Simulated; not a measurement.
# From r2SCAN to G0W0: ZnAs2 (P2_1/c)

How far does one-shot GW move the r2SCAN gap of ZnAs2 (P2_1/c)?

Main program and level: unnamed code; r2SCAN, then G0W0 on it, plane waves, PAW.

**The experiments to reproduce.**

- Gap 1.052 eV: direct gap from exciton series; exciton optical spectroscopy; bulk crystal (pure crystal, value quoted from earlier work) (quoted in “Excitons and Excitonic Molecules in Mixed Zn(P1-xAsx)2 Crystals”, 2001, arxiv:cond-mat/0103388).

- Gap 1.0384 eV: lowest-energy free exciton peak of the direct-gap bulk crystal (optical gap); optical exciton spectroscopy; bulk crystal (quoted in “Optical Properties and Structure of Most Stable Subnanometer (ZnAs2)n Clusters”, 2005, arxiv:cond-mat/0506679).

Report form: the programs' logs are mostly left out.

## Step 1: Set-up

It takes space group P2_1/c (No. 14, monoclinic). The conventional cell has a = 9.287 Å, b = 7.691 Å, c = 8.010 Å, α = 90.00°, β = 102.28°, γ = 90.00°. Zn has 4 As at 2.46 to 2.53 Å nearest. Nearest to Zn lie 4 As at 2.42 to 2.50 Å. As has 2 As at 2.41 to 2.42 Å and 2 Zn at 2.45 to 2.50 Å nearest. Nearest to As lie 2 As at 2.42 to 2.45 Å and 2 Zn at 2.46 to 2.51 Å. Nearest to As lie 2 As at 2.41 Å and 2 Zn at 2.42 to 2.43 Å. Nearest to As lie 2 As at 2.41 to 2.45 Å and 2 Zn at 2.50 to 2.53 Å. Farther neighbours are not listed.

The cell and positions come from the Crystallography Open Database and are kept as given unless a step says otherwise. The default PAW set here is soft_2. Its files were made with PBE.

## Step 2: Bands along the symmetry lines

Levels along a band path, at the cheap level, show where the edges lie and whether the meshes to come will hold them.

This step: DFT, r2SCAN, plane waves, PAW.

The input, input.yaml:

```yaml
crystal:
  lattice:
    - [9.287, 0.0, 0.0]
    - [0.0, 7.691, 0.0]
    - [-1.7036414537, 0.0, 7.8267302111]
  atoms:
    - { symbol: Zn, position: [0.3925, 0.0963, 0.2207] }
    - { symbol: Zn, position: [0.6075, 0.5963, 0.2793] }
    - { symbol: Zn, position: [0.6075, 0.9037, 0.7793] }
    - { symbol: Zn, position: [0.3925, 0.4037, 0.7207] }
    - { symbol: Zn, position: [0.0809, 0.7479, 0.3957] }
    - { symbol: Zn, position: [0.9191, 0.2479, 0.1043] }
    - { symbol: Zn, position: [0.9191, 0.2521, 0.6043] }
    - { symbol: Zn, position: [0.0809, 0.7521, 0.8957] }
    - { symbol: As, position: [0.2414, 0.4918, 0.4368] }
    - { symbol: As, position: [0.7586, 0.9918, 0.0632] }
    - { symbol: As, position: [0.7586, 0.5082, 0.5632] }
    - { symbol: As, position: [0.2414, 0.0082, 0.9368] }
    - { symbol: As, position: [0.3803, 0.4224, 0.2226] }
    - { symbol: As, position: [0.6197, 0.9224, 0.2774] }
    - { symbol: As, position: [0.6197, 0.5776, 0.7774] }
    - { symbol: As, position: [0.3803, 0.0776, 0.7226] }
    - { symbol: As, position: [0.0691, 0.2532, 0.3919] }
    - { symbol: As, position: [0.9309, 0.7532, 0.1081] }
    - { symbol: As, position: [0.9309, 0.7468, 0.6081] }
    - { symbol: As, position: [0.0691, 0.2468, 0.8919] }
    - { symbol: As, position: [0.2401, 0.013, 0.4345] }
    - { symbol: As, position: [0.7599, 0.513, 0.0655] }
    - { symbol: As, position: [0.7599, 0.987, 0.5655] }
    - { symbol: As, position: [0.2401, 0.487, 0.9345] }
kpoints:
  mp_grid: { grid: [4, 4, 4] }
  band_path:
    path:
      - [0.0, 0.0, 0.0]
      - [0.0, 0.5, 0.0]
      - [0.0, 0.5, 0.5]
      - [0.0, 0.0, 0.5]
      - [0.0, 0.0, 0.0]
      - [-0.5, 0.0, 0.5]
      - [-0.5, 0.5, 0.5]
      - [0.0, 0.5, 0.0]
      - [-0.5, 0.5, 0.0]
      - [-0.5, 0.0, 0.0]
      - [0.0, 0.0, 0.0]
    npoints: 10
hamiltonian:
  xc: r2scan
scf:
  occupations: { method: fermi_dirac, width: 0.02 }
  n_extra_bands: 12
output:
  eigenvalues: true
```

Command:

```
$ dft run input.yaml --threads 32 --pin off --max-ram 129024MiB --backend cuda --events-out ev --progress --plain --runs-dir out --devices 1 --max-vram 157GiB  # rebuilt from the run's record
```

Elapsed: 5.2 s, on 1 × NVIDIA GB200 with 32 threads of Arm Neoverse V2, shared host; peak memory 1.9 GiB; 62 s of CPU time.

Numbers from this step:

```
filled bands         : 168
gap                  : 0.4954 eV
valence top at       : Γ
conduction bottom at : Γ
least direct gap     : 0.4954 eV
```

The gap is direct, at Γ.

Electronic bands along the path, in eV, zero at the top of the highest nominally filled band:

```csv
point,band 165,band 166,band 167,band 168,band 169,band 170,band 171,band 172
Γ,-1.22,-0.51,-0.50,0.00,0.50,1.05,1.26,1.60
halfway,-1.25,-0.72,-0.34,-0.03,0.79,0.97,1.40,1.43
Z,-0.82,-0.82,-0.11,-0.11,0.93,0.93,1.23,1.23
halfway,-1.18,-1.18,-0.78,-0.78,1.49,1.49,1.71,1.71
D,-1.38,-1.38,-1.13,-1.13,1.64,1.64,1.64,1.64
halfway,-1.26,-1.26,-1.18,-1.18,1.62,1.62,2.02,2.02
B,-1.25,-1.25,-1.02,-1.02,1.56,1.56,1.93,1.93
halfway,-1.21,-0.96,-0.91,-0.60,1.18,1.45,1.50,1.86
Γ,-1.22,-0.51,-0.50,0.00,0.50,1.05,1.26,1.60
halfway,-1.10,-1.09,-0.88,-0.48,1.05,1.31,1.54,1.56
A,-1.07,-1.07,-0.79,-0.79,1.25,1.25,1.62,1.62
halfway,-1.20,-1.20,-0.84,-0.84,1.76,1.76,2.02,2.02
E,-1.20,-1.20,-0.98,-0.98,1.90,1.90,1.99,1.99
halfway,-1.22,-1.22,-0.70,-0.70,1.30,1.30,2.02,2.02
Z,-0.82,-0.82,-0.11,-0.11,0.93,0.93,1.23,1.23
halfway,-1.21,-1.21,-0.22,-0.22,0.87,0.87,1.51,1.51
C2,-1.14,-1.14,-0.34,-0.34,0.78,0.78,1.67,1.67
halfway,-1.19,-0.99,-0.41,-0.35,0.89,0.90,1.06,1.80
Y2,-0.99,-0.88,-0.40,-0.38,0.66,0.98,1.09,1.33
halfway,-1.18,-0.93,-0.49,-0.15,0.82,1.07,1.09,1.70
Γ,-1.22,-0.51,-0.50,0.00,0.50,1.05,1.26,1.60
```

## Step 3: One-shot GW

Now the one-shot GW correction: screening in the RPA, then the self-energy of the levels asked for. This step takes hard PAW files.

This step: G0W0 on r2SCAN, plane waves, PAW.

Edit input.yaml of step 2 so:

```diff
@@ -31,23 +31,13 @@
 kpoints:
-  mp_grid: { grid: [4, 4, 4] }
-  band_path:
-    path:
-      - [0.0, 0.0, 0.0]
-      - [0.0, 0.5, 0.0]
-      - [0.0, 0.5, 0.5]
-      - [0.0, 0.0, 0.5]
-      - [0.0, 0.0, 0.0]
-      - [-0.5, 0.0, 0.5]
-      - [-0.5, 0.5, 0.5]
-      - [0.0, 0.5, 0.0]
-      - [-0.5, 0.5, 0.0]
-      - [-0.5, 0.0, 0.0]
-      - [0.0, 0.0, 0.0]
-    npoints: 10
+  mp_grid: { grid: [2, 2, 2] }
 hamiltonian:
   xc: r2scan
+  pseudopotentials: { kind: paw, source: dft }
 scf:
-  occupations: { method: fermi_dirac, width: 0.02 }
-  n_extra_bands: 12
-output:
-  eigenvalues: true
+  occupations: { method: fixed }
+gw:
+  n_empty_bands: 5321
+  ecut_chi: 260.0
+  qp_bands: [v4, c4]
+  qp_kpoints: band_edges
+  screening: { model: contour_deformation }
```

Run time: 11 min. Hardware: 1 × NVIDIA GB200 with 32 threads; peak memory 54 GiB.

This step gave:

* bands summed: 5521
* RPA ε∞ on this mesh (eigenvalues): 12.86, 14.10, 35.46
* plane waves in the screening matrix: 5331
* q-points in the mesh: 8
* G0W0 gap on the mesh: 0.8610 eV
* k of the valence top: 0, 0, 0
* k of the conduction bottom: 0, 0, 0
* starting gap on the mesh: 0.4947 eV
* Z at the valence top: 0.7451
* Z at the conduction bottom: 0.7554
* least direct G0W0 gap on the computed points: 0.8610 eV

The gap on the mesh goes from 0.49 eV to 0.86 eV, a correction of +0.37 eV. The program marks an edge row as in doubt. Between the two edge states, bare exchange in place of the xc potential would open the gap by 5.25 eV, and correlation takes back 4.88 eV.

Limits: finite bands, cutoff and mesh; no spin-orbit coupling; coarse k mesh. v1 is the top filled band, c1 the lowest empty one. Levels before and after the correction, in eV, zero at the valence-band top of each column:

```csv
,conduction bottom,valence top
Kohn-Sham,0.49,0.00
G0W0,0.86,0.00
```

```csv
,level,occupation,energy (eV)
Kohn-Sham,Γ v4,2,-1.212
Kohn-Sham,Γ v3,2,-0.512
Kohn-Sham,Γ v2,2,-0.498
Kohn-Sham,Γ v1,2,0.000
Kohn-Sham,Γ c1,0,0.495
Kohn-Sham,Γ c2,0,1.052
Kohn-Sham,Γ c3,0,1.255
Kohn-Sham,Γ c4,0,1.607
G0W0,Γ v4,2,-1.208
G0W0,Γ v3,2,-0.520
G0W0,Γ v2,2,-0.468
G0W0,Γ v1,2,0.000
G0W0,Γ c1,0,0.861
G0W0,Γ c2,0,1.387
G0W0,Γ c3,0,1.643
G0W0,Γ c4,0,2.035
```

How the two edges are built up, in eV (the quasiparticle level is the starting level plus Σx plus Σc less Vxc):

```csv
run,edge,start,Σx,Σc,Vxc,Z,QP
G0W0,valence top,8.33,-17.41,1.23,-15.74,0.75,7.89
G0W0,conduction bottom,8.82,-9.70,-3.65,-13.29,0.76,8.75
```

## Step 4: Spin-orbit coupling

The many-body steps leave out spin-orbit coupling, so its effect is taken from a two-component run, with twice the bands.

This step: DFT, r2SCAN with spin-orbit coupling, plane waves, PAW.

Edit input.yaml of step 3 so:

```diff
@@ -31,13 +31,23 @@
 kpoints:
-  mp_grid: { grid: [2, 2, 2] }
+  mp_grid: { grid: [4, 4, 4] }
+  band_path:
+    path:
+      - [0.0, 0.0, 0.0]
+      - [0.0, 0.5, 0.0]
+      - [0.0, 0.5, 0.5]
+      - [0.0, 0.0, 0.5]
+      - [-0.5, 0.0, 0.5]
+      - [-0.5, 0.5, 0.5]
+      - [-0.5, 0.5, 0.0]
+      - [-0.5, 0.0, 0.0]
+    npoints: 1
 hamiltonian:
   xc: r2scan
-  pseudopotentials: { kind: paw, source: dft }
 scf:
-  occupations: { method: fixed }
-gw:
-  n_empty_bands: 5321
-  ecut_chi: 260.0
-  qp_bands: [v4, c4]
-  qp_kpoints: band_edges
-  screening: { model: contour_deformation }
+  occupations: { method: fermi_dirac, width: 0.02 }
+  n_extra_bands: 24
+magnetization:
+  noncollinear: true
+  spin_orbit: true
+output:
+  eigenvalues: true
```

It took 13 s on 1 × NVIDIA GB200 with 32 threads; peak memory 5.2 GiB; 2.7 min of CPU time.

This step gave:

* gap: 0.4841 eV
* valence top at: Γ
* conduction bottom at: Γ
* least direct gap: 0.4841 eV

The gap stands −0.01 eV against r2SCAN.

With spin-orbit coupling the r2SCAN gap goes from 0.495 eV to 0.484 eV, a change of −0.011 eV, read at the same corners and edge points and on the mesh. Added to the G0W0 gap, 0.861 eV, it gives 0.850 eV.

## Step 5: Results

```yaml
r2scan_gap: 0.50 eV, direct
g0w0_gap_on_the_mesh: 0.86 eV, from k = Γ to k = Γ
with_the_spin_orbit_change: 0.85 eV
gw_settings: 2×2×2 mesh, 5321 empty bands, screening to 260 eV, hard PAW files
known_limits: not at the basis limit; coarse k mesh
```

The correction moves the gap on the mesh from 0.49 eV to 0.86 eV (+0.37 eV): the valence edge shifts by −0.44 eV and the conduction edge by −0.07 eV on the run's own scale. Z is 0.75 and 0.76 at the edges, as usual for well-defined quasiparticles. The GW step took 11 min, about 122 times the 5.2 s of the r2SCAN step. Bands and cutoff are finite, so the gap is not at the basis limit. The miss can reach some tenths of an eV and take either sign; the mesh is an error of its own. Against experiment, by G0W0@r2SCAN with the spin-orbit change: the direct gap of 0.85 eV lies −0.20 eV from the measured 1.052 eV (electronic, quoted 2001); the direct gap of 0.85 eV lies −0.19 eV from the measured 1.0384 eV (exciton, quoted 2005). An exciton line or allowed optical edge lies below the quasiparticle gap by the binding energy; a forbidden edge can push the onset above it. The calculation has static nuclei and no excitons; a measured gap holds zero-point and thermal motion, which mostly lowers it. The 2×2×2 mesh is coarse for this cell (its supercell is 15 Å along the shortest edge). The RPA ε∞ on it, from the r2SCAN start, is 12.86, 14.10 and 35.46; such meshes misread the long-range screening, most where the gap is narrow. The program marks a band-edge row as in doubt, so the gap is less sure than its digits.

[Paths, hosts, dates, memory and timing lines, banners, echoed tables and standing remarks are left out of the program output.]

[Logs are printed without paths, hosts, clocks, repeated set-up lines and the standing remarks that a program may print on its own settings, such as how far it seeks lower states.]

[Runs of the session that timed out or met a known fault of the program may be left out.]

[Cells called generated may have been cut or substituted from an entry of the Crystallography Open Database or the Materials Project.]

[Hosts, paths, dates, database ids (printed as entryN), source tags and the programs' standing remarks are cut or masked in the printed files.]
